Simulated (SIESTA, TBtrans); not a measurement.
# point contact of two Ag(111) tips, apexes (Ag and Ag) 2.93 Å apart as built, 3 x 3 cell (relaxed at zero bias, lead layers held): electron transport

The experiment to be met: in break junctions of the monovalent metals, Ag among them, the last plateau before tunnelling lies close to 1 G0 and is taken as a one-atom contact (Quantum properties of atomic-sized conductors (review, 2002), arXiv cond-mat/0208239). A study of how the conductance of point contact of two Ag(111) tips, apexes (Ag and Ag) 2.93 Å apart as built, 3 x 3 cell (relaxed at zero bias, lead layers held) changes with the level of theory. The current runs along the third cell vector; the first and last atoms are layers of the leads.

Program: SIESTA 5.4.2 and TBtrans 5.4.2. Level of theory: PBE, numerical atomic orbitals (SZP), PseudoDojo norm-conserving files converted to PSML; other levels are named step by step, in the first sound run; inputs show where later runs differ. Results are calculated unless marked as measured.

This is a report of a sequence of runs, with most program output left out.

## 1. Starting point

The cell holds 71 atoms: 71 Ag. Its edges and angles: a = 8.803 Å, b = 8.803 Å, c = 26.650 Å, α = 90.0°, β = 90.0°, γ = 60.0°. Regions: left electrode layer, 27 atoms (27 Ag); scattering region, 17 atoms (17 Ag); right electrode layer, 27 atoms (27 Ag). The structure's axis is c.

## 2. Relaxation with the leads held

Contact distances set the coupling to the leads, so they are relaxed before any transport step; the lead layers are held so that they stay copies of the electrode cell.

Contents of RELAX.fdf:

```
SystemLabel RELAX
NumberOfAtoms 71
NumberOfSpecies 1
%block ChemicalSpeciesLabel
  1 47 Ag
%endblock ChemicalSpeciesLabel
LatticeConstant 1.0 Ang
%block LatticeVectors
  8.803479 0.000000 0.000000
  4.401740 7.624037 0.000000
  0.000000 0.000000 26.650436
%endblock LatticeVectors
AtomicCoordinatesFormat Ang
%block AtomicCoordinatesAndAtomicSpecies
  0.000000 0.000000 1.198002 1
  1.467247 2.541346 1.198002 1
  2.934493 5.082691 1.198002 1
  2.934493 0.000000 1.198002 1
  4.401740 2.541346 1.198002 1
  5.868986 5.082691 1.198002 1
  5.868986 0.000000 1.198002 1
  7.336233 2.541346 1.198002 1
  8.803479 5.082691 1.198002 1
  1.467247 0.847115 3.594005 1
  2.934493 3.388461 3.594005 1
  4.401740 5.929806 3.594005 1
  4.401740 0.847115 3.594005 1
  5.868986 3.388461 3.594005 1
  7.336233 5.929806 3.594005 1
  7.336233 0.847115 3.594005 1
  8.803479 3.388461 3.594005 1
  10.270726 5.929806 3.594005 1
  2.934493 1.694230 5.990009 1
  4.401740 4.235576 5.990009 1
  5.868986 6.776922 5.990009 1
  5.868986 1.694230 5.990009 1
  7.336233 4.235576 5.990009 1
  8.803479 6.776922 5.990009 1
  8.803479 1.694230 5.990009 1
  10.270726 4.235576 5.990009 1
  11.737973 6.776922 5.990009 1
  4.401740 2.541346 8.386013 1
  7.336233 2.541346 8.386013 1
  5.868986 5.082691 8.386013 1
  5.868986 3.388461 10.662216 1
  5.868986 3.388461 13.592216 1
  4.401740 2.541346 15.868420 1
  7.336233 2.541346 15.868420 1
  5.868986 5.082691 15.868420 1
  2.934493 1.694230 18.264423 1
  4.401740 4.235576 18.264423 1
  5.868986 6.776922 18.264423 1
  5.868986 1.694230 18.264423 1
  7.336233 4.235576 18.264423 1
  8.803479 6.776922 18.264423 1
  8.803479 1.694230 18.264423 1
  10.270726 4.235576 18.264423 1
  11.737973 6.776922 18.264423 1
  0.000000 0.000000 20.660427 1
  1.467247 2.541346 20.660427 1
  2.934493 5.082691 20.660427 1
  2.934493 0.000000 20.660427 1
  4.401740 2.541346 20.660427 1
  5.868986 5.082691 20.660427 1
  5.868986 0.000000 20.660427 1
  7.336233 2.541346 20.660427 1
  8.803479 5.082691 20.660427 1
  1.467247 0.847115 23.056430 1
  2.934493 3.388461 23.056430 1
  4.401740 5.929806 23.056430 1
  4.401740 0.847115 23.056430 1
  5.868986 3.388461 23.056430 1
  7.336233 5.929806 23.056430 1
  7.336233 0.847115 23.056430 1
  8.803479 3.388461 23.056430 1
  10.270726 5.929806 23.056430 1
  2.934493 1.694230 25.452434 1
  4.401740 4.235576 25.452434 1
  5.868986 6.776922 25.452434 1
  5.868986 1.694230 25.452434 1
  7.336233 4.235576 25.452434 1
  8.803479 6.776922 25.452434 1
  8.803479 1.694230 25.452434 1
  10.270726 4.235576 25.452434 1
  11.737973 6.776922 25.452434 1
%endblock AtomicCoordinatesAndAtomicSpecies
XC.Functional GGA
XC.Authors PBE
PAO.BasisSize SZP
PAO.EnergyShift 0.01 Ry
PAO.SplitNorm 0.15
Mesh.Cutoff 200 Ry
ElectronicTemperature 1000 K
Spin non-polarized
MaxSCFIterations 70
SCF.MustConverge true
SCF.DM.Tolerance 0.001
SCF.H.Tolerance 0.01 eV
SCF.Mixer.Method Pulay
SCF.Mixer.Weight 0.05
SCF.Mixer.History 10
WriteMullikenPop 1
%block kgrid.MonkhorstPack
  2 0 0 0.0
  0 2 0 0.0
  0 0 1 0.0
%endblock kgrid.MonkhorstPack
MD.TypeOfRun Broyden
MD.Steps 30
MD.MaxForceTol 0.06 eV/Ang
MD.MaxDispl 0.15 Ang
Geometry.Must.Converge false
WriteForces true
WriteMDXmol true
%block Geometry.Constraints
  atom [1 -- 27]
  atom [36 -- 71]
%endblock Geometry.Constraints
```

Run with:

```bash
$ OMP_NUM_THREADS=1 mpirun -n 8 siesta RELAX.fdf > relax.out
```

The job ended after 8.8 min (8 MPI ranks of Arm Neoverse V1, shared host; peak memory 1.8 GiB).

The steps of the relaxation:

```
step  energy less that of the first step (eV)
   1                                   0.0000
   2                                  -0.1133
   3                                  -0.3207
   5                                   0.1749
   6                                  -0.0851
   7                                  -0.0526
   8                                   0.0512
  10                                  -0.4673
  11                                  -0.5771
  12                                  -0.6067
```

The atoms that moved most (Å):

| atom | dx | dy | dz | length |
| --- | --- | --- | --- | --- |
| Ag30 | 0.000 | -0.089 | -0.173 | 0.194 |
| Ag29 | -0.077 | 0.044 | -0.173 | 0.194 |
| Ag35 | 0.000 | -0.093 | 0.171 | 0.194 |
| Ag34 | -0.080 | 0.046 | 0.171 | 0.194 |
| Ag28 | 0.077 | 0.044 | -0.172 | 0.194 |
| Ag33 | 0.080 | 0.046 | 0.171 | 0.194 |
| Ag31 | 0.000 | 0.000 | -0.141 | 0.141 |
| Ag32 | 0.000 | 0.000 | 0.132 | 0.132 |

Numbers from this step:

```
free energy                            : -299381.5802 eV
Fermi energy                           : -2.574 eV
orbitals                               : 923
largest force component on a free atom : 0.03188 eV/Å
geometry steps                         : 13
```

The path lists 10 of the run's 13 geometries, picked evenly, with step numbers rebuilt afterwards that can be off by one. From the first geometry to the last the energy changes by -0.607 eV.

## 3. Bulk run of the lead

This step: PBE, numerical atomic orbitals (SZP), PseudoDojo norm-conserving files converted to PSML; periodic bulk run (SIESTA 5.4.2).

System of this step: principal layer of the lead. The cell holds 27 atoms: 27 Ag. Cell: a = 8.803 Å, b = 8.803 Å, c = 7.188 Å, α = 90.0°, β = 90.0°, γ = 60.0°. The structure's axis is c.

First the electrode alone: a periodic run of one principal layer, saved for the self-energies. Its Fermi level is the reference for all that follows.

Contents of ELEC.fdf:

```
SystemLabel ELEC
NumberOfAtoms 27
NumberOfSpecies 1
%block ChemicalSpeciesLabel
  1 47 Ag
%endblock ChemicalSpeciesLabel
LatticeConstant 1.0 Ang
%block LatticeVectors
  8.803479 0.000000 0.000000
  4.401740 7.624037 0.000000
  0.000000 0.000000 7.188011
%endblock LatticeVectors
AtomicCoordinatesFormat Ang
%block AtomicCoordinatesAndAtomicSpecies
  0.000000 0.000000 1.198002 1
  1.467247 2.541346 1.198002 1
  2.934493 5.082691 1.198002 1
  2.934493 0.000000 1.198002 1
  4.401740 2.541346 1.198002 1
  5.868986 5.082691 1.198002 1
  5.868986 0.000000 1.198002 1
  7.336233 2.541346 1.198002 1
  8.803479 5.082691 1.198002 1
  1.467247 0.847115 3.594005 1
  2.934493 3.388461 3.594005 1
  4.401740 5.929806 3.594005 1
  4.401740 0.847115 3.594005 1
  5.868986 3.388461 3.594005 1
  7.336233 5.929806 3.594005 1
  7.336233 0.847115 3.594005 1
  8.803479 3.388461 3.594005 1
  10.270726 5.929806 3.594005 1
  2.934493 1.694230 5.990009 1
  4.401740 4.235576 5.990009 1
  5.868986 6.776922 5.990009 1
  5.868986 1.694230 5.990009 1
  7.336233 4.235576 5.990009 1
  8.803479 6.776922 5.990009 1
  8.803479 1.694230 5.990009 1
  10.270726 4.235576 5.990009 1
  11.737973 6.776922 5.990009 1
%endblock AtomicCoordinatesAndAtomicSpecies
XC.Functional GGA
XC.Authors PBE
PAO.BasisSize SZP
PAO.EnergyShift 0.01 Ry
PAO.SplitNorm 0.15
Mesh.Cutoff 250 Ry
ElectronicTemperature 300 K
Spin non-polarized
MaxSCFIterations 200
SCF.MustConverge true
SCF.DM.Tolerance 0.0001
SCF.H.Tolerance 0.001 eV
SCF.Mixer.Method Pulay
SCF.Mixer.Weight 0.05
SCF.Mixer.History 10
WriteMullikenPop 1
%block kgrid.MonkhorstPack
  3 0 0 0.0
  0 3 0 0.0
  0 0 14 0.0
%endblock kgrid.MonkhorstPack
Diag.ParallelOverK true
TS.HS.Save true
TS.DE.Save true
```

Run with:

```bash
$ OMP_NUM_THREADS=1 mpirun -n 8 siesta ELEC.fdf > periodic.lead.out
```

It took 34 s on 8 MPI ranks; peak memory 1.6 GiB.

This step gave:

| Item | Value |
| --- | --- |
| free energy | -113856.1439 eV |
| Fermi energy | -2.053 eV |
| orbitals | 351 |
| largest coupling past the next principal layer | 0 eV |

SIESTA lists orbital radii in bohr. The longest on the lead's atoms, 6.90 bohr, is 3.65 Å, so two such orbitals overlap up to 7.30 Å; the nearest atoms of layers two apart are 9.73 Å apart. The projectors of the pseudopotentials let the Hamiltonian reach a little farther than the overlap.

A principal layer may touch only the next one. The stored Hamiltonian has no element past the next layer.

## 4. The junction at zero bias, case PBE, SZP, periodic

This step: PBE, numerical atomic orbitals (SZP), PseudoDojo norm-conserving files converted to PSML; periodic run of the junction (SIESTA 5.4.2).

System of this step: point contact of two Ag(111) tips, apexes (Ag and Ag) 2.93 Å apart as built, 3 x 3 cell as built, then relaxed. The cell holds 71 atoms: 71 Ag. Cell: a = 8.803 Å, b = 8.803 Å, c = 26.650 Å, α = 90.0°, β = 90.0°, γ = 60.0°. Regions: left electrode layer, 27 atoms (27 Ag); scattering region, 17 atoms (17 Ag); right electrode layer, 27 atoms (27 Ag). The structure's axis is c.

The junction runs as a periodic cell, and its Hamiltonian is saved for the transmission.

Contents of DEV.fdf:

```
SystemLabel DEV
NumberOfAtoms 71
NumberOfSpecies 1
%block ChemicalSpeciesLabel
  1 47 Ag
%endblock ChemicalSpeciesLabel
LatticeConstant 1.0 Ang
%block LatticeVectors
  8.803479 0.000000 0.000000
  4.401740 7.624037 0.000000
  0.000000 0.000000 26.650436
%endblock LatticeVectors
AtomicCoordinatesFormat Ang
%block AtomicCoordinatesAndAtomicSpecies
  0.000000 0.000000 1.198002 1
  1.467247 2.541346 1.198002 1
  2.934493 5.082691 1.198002 1
  2.934493 0.000000 1.198002 1
  4.401740 2.541346 1.198002 1
  5.868986 5.082691 1.198002 1
  5.868986 0.000000 1.198002 1
  7.336233 2.541346 1.198002 1
  8.803479 5.082691 1.198002 1
  1.467247 0.847115 3.594005 1
  2.934493 3.388461 3.594005 1
  4.401740 5.929806 3.594005 1
  4.401740 0.847115 3.594005 1
  5.868986 3.388461 3.594005 1
  7.336233 5.929806 3.594005 1
  7.336233 0.847115 3.594005 1
  8.803479 3.388461 3.594005 1
  10.270726 5.929806 3.594005 1
  2.934493 1.694230 5.990009 1
  4.401740 4.235576 5.990009 1
  5.868986 6.776922 5.990009 1
  5.868986 1.694230 5.990009 1
  7.336233 4.235576 5.990009 1
  8.803479 6.776922 5.990009 1
  8.803479 1.694230 5.990009 1
  10.270726 4.235576 5.990009 1
  11.737973 6.776922 5.990009 1
  4.478704 2.585781 8.213540 1
  7.259247 2.585716 8.213427 1
  5.868920 4.993834 8.213426 1
  5.868923 3.388425 10.521190 1
  5.868898 3.388408 13.724060 1
  4.481887 2.587618 16.038935 1
  7.255977 2.587527 16.038992 1
  5.868865 4.990085 16.038987 1
  2.934493 1.694230 18.264423 1
  4.401740 4.235576 18.264423 1
  5.868986 6.776922 18.264423 1
  5.868986 1.694230 18.264423 1
  7.336233 4.235576 18.264423 1
  8.803479 6.776922 18.264423 1
  8.803479 1.694230 18.264423 1
  10.270726 4.235576 18.264423 1
  11.737973 6.776922 18.264423 1
  0.000000 0.000000 20.660427 1
  1.467247 2.541346 20.660427 1
  2.934493 5.082691 20.660427 1
  2.934493 0.000000 20.660427 1
  4.401740 2.541346 20.660427 1
  5.868986 5.082691 20.660427 1
  5.868986 0.000000 20.660427 1
  7.336233 2.541346 20.660427 1
  8.803479 5.082691 20.660427 1
  1.467247 0.847115 23.056430 1
  2.934493 3.388461 23.056430 1
  4.401740 5.929806 23.056430 1
  4.401740 0.847115 23.056430 1
  5.868986 3.388461 23.056430 1
  7.336233 5.929806 23.056430 1
  7.336233 0.847115 23.056430 1
  8.803479 3.388461 23.056430 1
  10.270726 5.929806 23.056430 1
  2.934493 1.694230 25.452434 1
  4.401740 4.235576 25.452434 1
  5.868986 6.776922 25.452434 1
  5.868986 1.694230 25.452434 1
  7.336233 4.235576 25.452434 1
  8.803479 6.776922 25.452434 1
  8.803479 1.694230 25.452434 1
  10.270726 4.235576 25.452434 1
  11.737973 6.776922 25.452434 1
%endblock AtomicCoordinatesAndAtomicSpecies
XC.Functional GGA
XC.Authors PBE
PAO.BasisSize SZP
PAO.EnergyShift 0.01 Ry
PAO.SplitNorm 0.15
Mesh.Cutoff 250 Ry
ElectronicTemperature 300 K
Spin non-polarized
MaxSCFIterations 200
SCF.MustConverge true
SCF.DM.Tolerance 0.0001
SCF.H.Tolerance 0.001 eV
SCF.Mixer.Method Pulay
SCF.Mixer.Weight 0.05
SCF.Mixer.History 10
WriteMullikenPop 1
%block kgrid.MonkhorstPack
  3 0 0 0.0
  0 3 0 0.0
  0 0 1 0.0
%endblock kgrid.MonkhorstPack
%block TS.Elecs
  Left
  Right
%endblock TS.Elecs
%block TS.Elec.Left
  HS ELEC.TSHS
  chemical-potential Left
  semi-inf-direction -A3
  electrode-position 1
  bulk false
  Eta 0.0001 eV
  Out-of-core true
  tbt.Out-of-core false
%endblock TS.Elec.Left
%block TS.Elec.Right
  HS ELEC.TSHS
  chemical-potential Right
  semi-inf-direction +A3
  electrode-position end -1
  bulk false
  Eta 0.0001 eV
  Out-of-core true
  tbt.Out-of-core false
%endblock TS.Elec.Right
%block TS.ChemPots
  Left
  Right
%endblock TS.ChemPots
%block TS.ChemPot.Left
  mu V/2
  contour.eq
    begin
      C-Left
      T-Left
    end
%endblock TS.ChemPot.Left
%block TS.Contour.C-Left
  part circle
  from -110.0 eV + V/2 to -10 kT + V/2
  points 40
  method g-legendre
%endblock TS.Contour.C-Left
%block TS.Contour.T-Left
  part tail
  from prev to inf
  points 10
  method g-fermi
%endblock TS.Contour.T-Left
%block TS.ChemPot.Right
  mu -V/2
  contour.eq
    begin
      C-Right
      T-Right
    end
%endblock TS.ChemPot.Right
%block TS.Contour.C-Right
  part circle
  from -110.0 eV - V/2 to -10 kT - V/2
  points 40
  method g-legendre
%endblock TS.Contour.C-Right
%block TS.Contour.T-Right
  part tail
  from prev to inf
  points 10
  method g-fermi
%endblock TS.Contour.T-Right
TS.Elecs.Neglect.Principal true
TS.Contours.Eq.Pole 2.5 eV
%block TS.Contours.nEq
  neq
%endblock TS.Contours.nEq
%block TS.Contour.nEq.neq
  part line
  from -|V|/2 - 5 kT to |V|/2 + 5 kT
  delta 0.02 eV
  method mid-rule
%endblock TS.Contour.nEq.neq
SaveElectrostaticPotential true
DM.UseSaveDM true
SolutionMethod diagon
TS.HS.Save true
```

Run with:

```bash
$ OMP_NUM_THREADS=1 mpirun -n 8 siesta DEV.fdf > periodic.scf0.out
```

It took 1.7 min on 8 MPI ranks; peak memory 1.9 GiB.

Numbers from this step:

```yaml
free_energy: -299384.2581 eV
fermi_energy: -2.557 eV
orbitals: 923
```

This run is periodic; the leads' self-energies come in only at the next step. The largest force on an atom between the electrode layers is 0.47 eV/Å; atoms there that the relaxation held count too.

## 5. T(E) at 0 V, case PBE, SZP, periodic

This step: PBE, numerical atomic orbitals (SZP), PseudoDojo norm-conserving files converted to PSML; Hamiltonian of the periodic cell between leads' self-energies (TBtrans 5.4.2).

T(E) comes from the Green function of the saved Hamiltonian with both leads attached, energy by energy.

Contents of TBT.fdf:

```
TS.Voltage 0 eV
TBT.HS DEV.TSHS
%block TBT.k
  4 0 0 0.0
  0 4 0 0.0
  0 0 1 0.0
%endblock TBT.k
%block TBT.Contour.line
  from -0.62 eV to 0.62 eV
  delta 0.04 eV
  method mid-rule
%endblock TBT.Contour.line
TBT.T.Bulk true
TBT.DOS.Gf true
TBT.T.Eig 5
TBT.Elecs.Eta 0.0001 eV
%include DEV.fdf
```

Run with:

```bash
$ OMP_NUM_THREADS=1 mpirun -n 8 tbtrans TBT.fdf > periodic.tbt0.out
```

Elapsed: 3.4 min, on 8 MPI ranks; peak memory 0.81 GiB.

Numbers from this step:

| Item | Value |
| --- | --- |
| transmission at the Fermi level | 0.8598 |
| open channels of the lead | 7.685 |
| conductance | 0.8615 G₀ |

One spin. The transmission by energy, zero at the Fermi level:

```
energy (eV)  transmission
     -0.600         0.603
     -0.560         0.628
     -0.480         0.680
     -0.440         0.706
     -0.360         0.755
     -0.320         0.763
     -0.240         0.763
     -0.200         0.779
     -0.160         0.797
     -0.080         0.872
     -0.040         0.850
      0.000         0.860
      0.040         0.871
      0.080         0.878
      0.160         0.839
      0.200         0.792
      0.240         0.895
      0.320         0.692
      0.360         0.668
      0.440         0.661
      0.480         0.665
      0.560         0.680
      0.600         0.689
```

At the mean Fermi level; k in fractions of b1, b2. Transmission by k:

```
   k1         k2  weight        t
-0.25  -5.91e-18   0.125   0.9919
    0          0  0.0625  0.07871
  0.5   1.18e-17  0.0625   0.8652
-0.25       0.25   0.125   0.8552
    0       0.25   0.125   0.9919
 0.25       0.25   0.125   0.9919
  0.5       0.25   0.125   0.8552
-0.25        0.5   0.125   0.8552
    0        0.5  0.0625   0.8652
  0.5        0.5  0.0625   0.8652
```

One spin. The open channels of the lead by energy, zero at the Fermi level:

| energy (eV) | open channels of the lead |
| --- | --- |
| -0.600 | 6.81 |
| -0.560 | 6.81 |
| -0.480 | 7.56 |
| -0.440 | 7.56 |
| -0.360 | 7.56 |
| -0.320 | 7.68 |
| -0.240 | 7.69 |
| -0.200 | 7.69 |
| -0.160 | 7.69 |
| -0.080 | 7.69 |
| -0.040 | 7.69 |
| 0.000 | 7.69 |
| 0.040 | 7.69 |
| 0.080 | 7.69 |
| 0.160 | 7.69 |
| 0.200 | 7.31 |
| 0.240 | 7.31 |
| 0.320 | 7.31 |
| 0.360 | 7.31 |
| 0.440 | 7.31 |
| 0.480 | 7.31 |
| 0.560 | 7.31 |
| 0.600 | 7.31 |

The eigenchannel transmission by energy, zero at the Fermi level:

| energy (eV) | channel 1 | channel 2 | channel 3 |
| --- | --- | --- | --- |
| -0.600 | 0.602 | 5.1e-4 | 3.6e-4 |
| -0.560 | 0.627 | 5.6e-4 | 4.0e-4 |
| -0.480 | 0.679 | 6.8e-4 | 4.8e-4 |
| -0.440 | 0.705 | 7.5e-4 | 5.3e-4 |
| -0.360 | 0.754 | 9.0e-4 | 6.5e-4 |
| -0.320 | 0.761 | 9.9e-4 | 7.1e-4 |
| -0.240 | 0.761 | 0.00119 | 8.7e-4 |
| -0.200 | 0.777 | 0.00131 | 9.6e-4 |
| -0.160 | 0.795 | 0.00144 | 0.00107 |
| -0.080 | 0.869 | 0.00174 | 0.00130 |
| -0.040 | 0.847 | 0.00191 | 0.00144 |
| 0.000 | 0.856 | 0.00210 | 0.00159 |
| 0.040 | 0.867 | 0.00231 | 0.00176 |
| 0.080 | 0.874 | 0.00254 | 0.00195 |
| 0.160 | 0.834 | 0.00307 | 0.00239 |
| 0.200 | 0.787 | 0.00296 | 0.00233 |
| 0.240 | 0.889 | 0.00324 | 0.00207 |
| 0.320 | 0.686 | 0.00386 | 0.00227 |
| 0.360 | 0.661 | 0.00421 | 0.00250 |
| 0.440 | 0.653 | 0.00501 | 0.00306 |
| 0.480 | 0.656 | 0.00548 | 0.00337 |
| 0.560 | 0.669 | 0.00656 | 0.00407 |
| 0.600 | 0.678 | 0.00720 | 0.00445 |

The conductance is 0.862 G0. At the Fermi level one eigenchannel carries it, with T = 0.86 (means over the transverse mesh). By hand: With G0 = 2e²/h = 77.48 µS, G = 0.862 × 77.48 µS = 66.8 µS, a resistance of 15.0 kΩ a cell.

## 6. Self-consistent junction, 0 V, case basis SZ

This step: PBE, numerical atomic orbitals (SZ), PseudoDojo norm-conserving files converted to PSML; periodic run of the junction (SIESTA 5.4.2).

Changed here: basis SZ. A smaller basis is cheaper as a rule and a larger one more complete; the conductance shows what that is worth. The electrode was run again at this level first.

Edit DEV.fdf of step 4 so:

```diff
@@ -88,3 +88,3 @@
 XC.Authors PBE
-PAO.BasisSize SZP
+PAO.BasisSize SZ
 PAO.EnergyShift 0.01 Ry
```

Run with:

```bash
$ OMP_NUM_THREADS=1 mpirun -n 8 siesta DEV.fdf > sz.scf0.out
```

Wall time 47 s (8 MPI ranks); peak memory 1.6 GiB.

(Part 1 of 2 ends here.)

[Logs are printed without paths, hosts, clocks, repeated set-up lines and the standing remarks that a program may print on its own settings, such as how far it seeks lower states.]

[Hosts, paths, dates, database ids (printed as entryN), source tags and the programs' standing remarks are cut or masked in the printed files.]
